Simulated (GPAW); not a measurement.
# BP (P6_3mc): the P K absorption edge

Aim: the dependence of the P K near-edge features of BP (P6_3mc) on volume.

Program: GPAW 26.7.0. Level of theory: X-ray absorption from dipole matrix elements to empty bands, plane-wave PAW LDA. Results are calculated unless marked as measured.

## (1) Set-up

Symmetry: P6_3mc, No. 186, hexagonal system. Conventional cell: a = 3.188 Å, b = 3.188 Å, c = 5.290 Å, α = 90.00°, β = 90.00°, γ = 120.00°. P has 4 B at 1.96 to 1.98 Å nearest. B has 4 P at 1.96 to 1.98 Å nearest. Farther neighbours are not listed.

## (2) Ground state of the crystal

A plain self-consistent run shows whether there is a gap, which decides the set-up of the core-hole run.

scf.py

```python
import numpy as np
from ase import Atoms
from ase.parallel import parprint, paropen
from gpaw import GPAW, PW, FermiDirac, Mixer, MixerDif, setup_paths
from gpaw.test import gen
setup_paths.insert(0, '.')
gen('P', name='nch1s', xcname='LDA', corehole=(1, 0, 0), write_xml=True)
from gpaw.mpi import world
world.barrier()

atoms = Atoms('P2B2',
    cell=[[3.18831564, 0, 0],
     [-1.59415782, 2.76116234, 0],
     [0, 0, 5.29007353]],
    scaled_positions=[[0.33333333, 0.66666667, 0.37459266],
     [0.66666667, 0.33333333, 0.87459266],
     [0.33333333, 0.66666667, 0.00040734],
     [0.66666667, 0.33333333, 0.50040734]],
    pbc=True)
atoms.calc = calc = GPAW(legacy_gpaw=True, mode=PW(430, force_complex_dtype=True), xc='LDA', setups={0: 'nch1s'},
    kpts={'size': (9, 9, 5), 'gamma': True}, occupations=FermiDirac(0.05),
    charge=0, mixer=Mixer(0.1, 5, 50), maxiter=150,
    convergence={'density': 0.0001, 'eigenstates': 1e-6}, txt='scf.txt')
energy = atoms.get_potential_energy() + calc.get_reference_energy()
ef = calc.get_fermi_level()
out = dict(energy=energy, fermi=ef, forces=atoms.get_forces().tolist())
parprint(f'all-electron energy {energy:.4f} eV, Fermi level {ef:.4f} eV')
ev = np.array([[calc.get_eigenvalues(k, s) for k in range(len(calc.get_ibz_k_points()))] for s in range(calc.get_number_of_spins())])
out['homo'], out['lumo'], out['counts'] = ev[ev < ef].max(), ev[ev > ef].min(), sorted(set((ev < ef).sum((0, 2)).tolist()))
out['filled'] = (ev[:, 0] < ef).sum(1).tolist()
import json
with paropen('out.json', 'w') as f:
    json.dump(out, f)
```

Started as:

```bash
$ OMP_NUM_THREADS=1 mpirun -n 4 gpaw python scf.py
```

Numbers of over 12 decimals in the logs are rounded to 6 here.

The log of the run:

```text
Input parameters:
  convergence: {density: 0.0001,
                eigenstates: 1e-06}
  kpts: {gamma: True,
         size: (9, 9, 5)}
  maxiter: 150
  mixer: {backend: pulay,
          beta: 0.1,
          method: separate,
          nmaxold: 5,
          weight: 50}
  mode: {ecut: 430.0,
         force_complex_dtype: True,
         name: pw}
  occupations: {fixmagmom: False,
                name: fermi-dirac,
                width: 0.05}
  setups: {0: nch1s}

Initialize ...

[... PAW data sets ...]

Reference energy: -19870.440186  # eV

Spin-paired calculation

[... convergence settings ...]
Symmetries present (total): 6
  [... symmetry matrices ...]

405 k-points: 9 x 9 x 5 Monkhorst-Pack grid
50 k-points in the irreducible part of the Brillouin zone
       k-points in crystal coordinates                weights
   0:     0.00000000    0.00000000    0.00000000          1/405
   1:     0.00000000    0.00000000    0.20000000          2/405
   2:     0.00000000    0.00000000    0.40000000          2/405
   3:     0.11111111    0.00000000   -0.40000000          6/405
   4:     0.11111111    0.00000000   -0.20000000          6/405
   5:     0.11111111    0.00000000    0.00000000          6/405
   6:     0.11111111    0.00000000    0.20000000          6/405
   7:     0.11111111    0.00000000    0.40000000          6/405
   8:     0.22222222   -0.11111111    0.00000000          6/405
   9:     0.22222222   -0.11111111    0.20000000         12/405
          ...
  49:     0.44444444    0.44444444    0.40000000         12/405

Wave functions: Plane wave expansion
  Cutoff energy: 430.000 eV
  Number of coefficients (min, max): 928, 966
  Pulay-stress correction: 0.000000 eV/Ang^3 (de/decut=0.000000)
  Using FFTW library
  Wavefunction extrapolation:
    Improved wavefunction reuse through dual PAW basis

Occupation numbers: Fermi-Dirac:
  width: 0.0500  # eV

Eigensolver
   Davidson(niter=2)

Densities:
  Coarse grid: 16*16*27 grid
  Fine grid: 32*32*54 grid
  Total Charge: 0.000000

Density mixing:
  Method: separate
  Backend: pulay
  Linear mixing parameter: 0.1
  old densities: 5
  Width of damping distribution: 1.1
  Damping of long wavelength oscillations: 50

[... Hamiltonian set-up ...]
Number of atoms: 4
Number of atomic orbitals: 16
Number of bands in calculation: 14
Number of valence electrons: 16
Bands to converge: occupied

... initialized

Initializing position-dependent things.

Density initialized from atomic densities
Creating initial wave functions:
  14 bands from LCAO basis set

           P

        P  B

        B

Atomic positions and initial magnetic moments

Positions:
   0 P     -0.000000    1.840775    1.981623    ( 0.0000,  0.0000,  0.0000)
   1 P      1.594158    0.920387    4.626659    ( 0.0000,  0.0000,  0.0000)
   2 B     -0.000000    1.840775    0.002155    ( 0.0000,  0.0000,  0.0000)
   3 B      1.594158    0.920387    2.647192    ( 0.0000,  0.0000,  0.0000)

Unit cell:
           periodic     x           y           z      points  spacing
  1. axis:    yes    3.188316    0.000000    0.000000    16     0.1726
  2. axis:    yes   -1.594158    2.761162    0.000000    16     0.1726
  3. axis:    yes    0.000000    0.000000    5.290074    27     0.1959

  Lengths:   3.188316   3.188316   5.290074
  Angles:   90.000000  90.000000 120.000000

Effective grid spacing dv^(1/3) = 0.1889

iter:   1   -30.084986
iter:   2   -29.622659   -1.55  -0.70
iter:   3   -28.709816   -1.02  -0.77
iter:   4   -28.671241   -2.94  -1.28
iter:   5   -28.668583   -2.21  -1.41
iter:   6   -28.673391c  -2.46  -1.69
iter:   7   -28.649181   -2.63  -1.68
iter:   8   -28.648980   -4.75  -2.67
iter:   9   -28.648980c  -6.14c -3.26
iter:  10   -28.648994c  -6.14c -3.35
iter:  11   -28.648974c  -5.82  -3.23
iter:  12   -28.648974c  -7.08c -4.15c

Converged after 12 iterations.

Dipole moment: (-0.000002, 0.000001, 3.983768) |e|*Ang

Energy contributions relative to reference atoms: (reference = -19870.440186)

Kinetic:        +27.657422
Potential:      -23.890580
External:        +0.000000
XC:             -32.361246
Entropy (-ST):   -0.000001
Local:           -0.054570
SIC:             +0.000000
--------------------------
Free energy:    -28.648975
Extrapolated:   -28.648974

Showing only first 2 kpts
 Kpt  Band  Eigenvalues  Occupancy
  0     6      8.34937    1.99977
  0     7      8.34937    1.99977
  0     8     11.06845    0.00000
  0     9     11.06845    0.00000

  1     6      8.02846    2.00000
  1     7      8.02846    2.00000
  1     8     11.37346    0.00000
  1     9     11.37346    0.00000

Fermi level: 8.80317

Gap: 0.908 eV
Transition (v -> c):
  (s=0, k=0, n=7, [0.00, 0.00, 0.00]) -> (s=0, k=26, n=8, [0.33, 0.33, 0.00])
Direct/indirect transitions are different
Direct gap: 2.719 eV
Transition at: (s=0, k=0, n=7, [0.00, 0.00, 0.00])

Forces in eV/Ang:
  0 P    -0.00000    0.00000    0.00766
  1 P     0.00000    0.00000    0.00767
  2 B     0.00000    0.00000   -0.00760
  3 B     0.00000    0.00000   -0.00760
Scalar-relativistic atomic LDA calculation for P (Phosphorus, Z=15)
Core hole in 1s state (1s occupation: 2.0)
450 radial gridpoints.
|------------------------------------------------|
|------------------------------------------------|
[... the atom generator's iteration count ...]

Energy contributions:
-------------------------
Kinetic:     +341.479749
XC:           -21.839194
Potential:   -660.402537
-------------------------
Total:       -340.761981

state      eigenvalue         ekin         rmax
-----------------------------------------------
1s^2.0 :   -76.281580   106.327718        0.068
2s^2.0 :    -6.362337    15.621703        0.420
2p^6.0 :    -4.575935    14.804944        0.354
3s^2.0 :    -0.515028     2.181743        1.565
3p^3.0 :    -0.205646     1.462587        1.827
-----------------------------------------------
(units: Bohr and Hartree)

Generating PAW setup
Kinetic energy of the core from tauc = 333.550059
Cutoffs:
rc(s)=1.800
rc(p)=1.800
rc(d)=1.800
rc(vbar)=1.620
rc(comp)=1.800
rc(nct)=1.800

Kinetic energy of the core states: 332.728503
Charge: 0.0
Core electrons: 10.0
Valence electrons: 5.0
Pseudo-core charge: 0.181656
Shape function alpha=3.086
Pseudo-electron charge 5.454854
state    eigenvalue         norm
--------------------------------
3s(2) :    -0.515028     1.126397
*s    :     0.484972
3p(3) :    -0.205646     1.006802
*p    :     0.794354
*d    :     0.000000
--------------------------------

Diagonalizing with gridspacing h=0.050

state   all-electron     PAW
-------------------------------
3s:      -0.515028    -0.515337
3p:      -0.205646    -0.205904
*d:                    0.038554
*f:                    0.072541
-------------------------------
all-electron energy -19899.0892 eV, Fermi level 8.8032 eV
```

Elapsed: 5.3 s, on 4 MPI ranks of Intel Xeon Platinum 8488C (Sapphire Rapids), shared host; peak memory 0.17 GiB; 20 s of CPU time.

The mesh shows a gap of 0.91 eV, so the hole is first treated in a charged cell, without the excited electron.

## (3) Supercell without a hole, the energy reference

The photon energy needs a difference of total energies, so the cell and mesh of the coming hole run are first run without a hole.

Changes to scf.py since step 2:

```diff
@@ -10,13 +10,21 @@
 
-atoms = Atoms('P2B2',
-    cell=[[3.18831564, 0, 0],
-     [-1.59415782, 2.76116234, 0],
-     [0, 0, 5.29007353]],
-    scaled_positions=[[0.33333333, 0.66666667, 0.37459266],
-     [0.66666667, 0.33333333, 0.87459266],
-     [0.33333333, 0.66666667, 0.00040734],
-     [0.66666667, 0.33333333, 0.50040734]],
+atoms = Atoms('P6B6',
+    cell=[[4.78247345, 2.76116234, 0],
+     [4.78247345, -2.76116234, 0],
+     [-3.18831564, 0, -5.29007353]],
+    scaled_positions=[[0.20846911, 0.54180245, 0.62540734],
+     [0.54180245, 0.87513578, 0.62540734],
+     [0.87513578, 0.20846911, 0.62540734],
+     [0.04180245, 0.70846911, 0.12540734],
+     [0.37513578, 0.04180245, 0.12540734],
+     [0.70846911, 0.37513578, 0.12540734],
+     [0.33319755, 0.66653089, 0.99959266],
+     [0.66653089, 0.99986422, 0.99959266],
+     [0.99986422, 0.33319755, 0.99959266],
+     [0.16653089, 0.83319755, 0.49959266],
+     [0.49986422, 0.16653089, 0.49959266],
+     [0.83319755, 0.49986422, 0.49959266]],
     pbc=True)
 atoms.calc = calc = GPAW(legacy_gpaw=True, mode=PW(430, force_complex_dtype=True), xc='LDA', setups={0: 'nch1s'},
-    kpts={'size': (9, 9, 5), 'gamma': True}, occupations=FermiDirac(0.05),
+    kpts={'size': (4, 4, 4), 'gamma': True}, occupations=FermiDirac(0.02),
     charge=0, mixer=Mixer(0.1, 5, 50), maxiter=150,
```

The log of the run:

```text
Input parameters:
  convergence: {density: 0.0001,
                eigenstates: 1e-06}
  kpts: {gamma: True,
         size: (4, 4, 4)}
  maxiter: 150
  mixer: {backend: pulay,
          beta: 0.1,
          method: separate,
          nmaxold: 5,
          weight: 50}
  mode: {ecut: 430.0,
         force_complex_dtype: True,
         name: pw}
  occupations: {fixmagmom: False,
                name: fermi-dirac,
[...]
--------------------------------
3s(2) :    -0.515028     1.126397
*s    :     0.484972
3p(3) :    -0.205646     1.006802
*p    :     0.794354
*d    :     0.000000
--------------------------------

Diagonalizing with gridspacing h=0.050

state   all-electron     PAW
-------------------------------
3s:      -0.515028    -0.515337
3p:      -0.205646    -0.205904
*d:                    0.038554
*f:                    0.072541
-------------------------------
all-electron energy -59697.2697 eV, Fermi level 8.9569 eV
[key lines of the parts left out:]
Converged after 16 iterations.
Dipole moment: (3.658528, -0.000001, 11.951806) |e|*Ang
Free energy:    -85.949159
Fermi level: 8.95691
```

The job ended after 22 s (4 MPI ranks; peak memory 0.24 GiB; 85 s of CPU time).

Reference energy: -59697.270 eV with the cores included.

(Continued in part 2 of 4.)

[Banner, clock and machine lines of the logs are left out without a mark of their own.]

[Logs are printed without paths, hosts, clocks, repeated set-up lines and the standing remarks that a program may print on its own settings, such as how far it seeks lower states.]

[Hosts, paths, dates, database ids (printed as entryN), source tags and the programs' standing remarks are cut or masked in the printed files.]

[Lists of maxima count a maximum above −3 eV only where it reaches 4 % of the highest in the window and stands out from its surroundings by 2 % of it (1.5 % where it reaches 55 %); shoulders and weaker maxima are passed over, and of the rest the first, up to two pre-edge ones and the few strongest are named.]
